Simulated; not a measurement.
Computed results, one entry a study.

```xyz
1
Lattice="-3.080 3.080 3.080 3.080 -3.080 3.080 3.080 3.080 -3.080" Properties=species:S:1:pos:R:3 pbc="T T T" subject="Cs (Im-3m): phonon-mediated transition temperature" method="DFT PBE, scalar-relativistic, plane waves, PAW" program="unnamed code" settings_of_one_run="cutoff 420 eV, 9×9×9 k-mesh, Methfessel-Paxton occupations, smearing width 0.2 eV, 12×12×12 scattering mesh, 3×3×3 q-mesh" cost="7 runs, 3.8 min in all on 4 threads of Arm Neoverse V1, shared host (the runs of this entry)" notes="The resistivity is not converged: the component that moves most changes by 10 % between the two finest meshes at 300 K. Rows over the melting point describe no crystal. By the run’s own test λ is not converged in the fine mesh: it moves by 2 % between the two finest, and by up to 208 % in the other runs. The run’s transport test calls it not converged in the mesh; ρ(300 K) moves by 10 % in the component that moves most. μ* is a typed number, phonons are harmonic, and spin fluctuations are left out; with λ this near or under μ*(1 + 0.62 λ), the formulas give Tc only to its order of magnitude, or none." meshes="q 3×3×3, k 9×9×9, scattering 12×12×12" coupling_constant_lambda="0.228" log_mean_phonon_energy_omega_log="1.57 meV"
Cs    0.000    0.000    0.000
```

[Logs are printed without paths, hosts, clocks, repeated set-up lines and the standing remarks that a program may print on its own settings, such as how far it seeks lower states.]

[Hosts, paths, dates, database ids (printed as entryN), source tags and the programs' standing remarks are cut or masked in the printed files.]
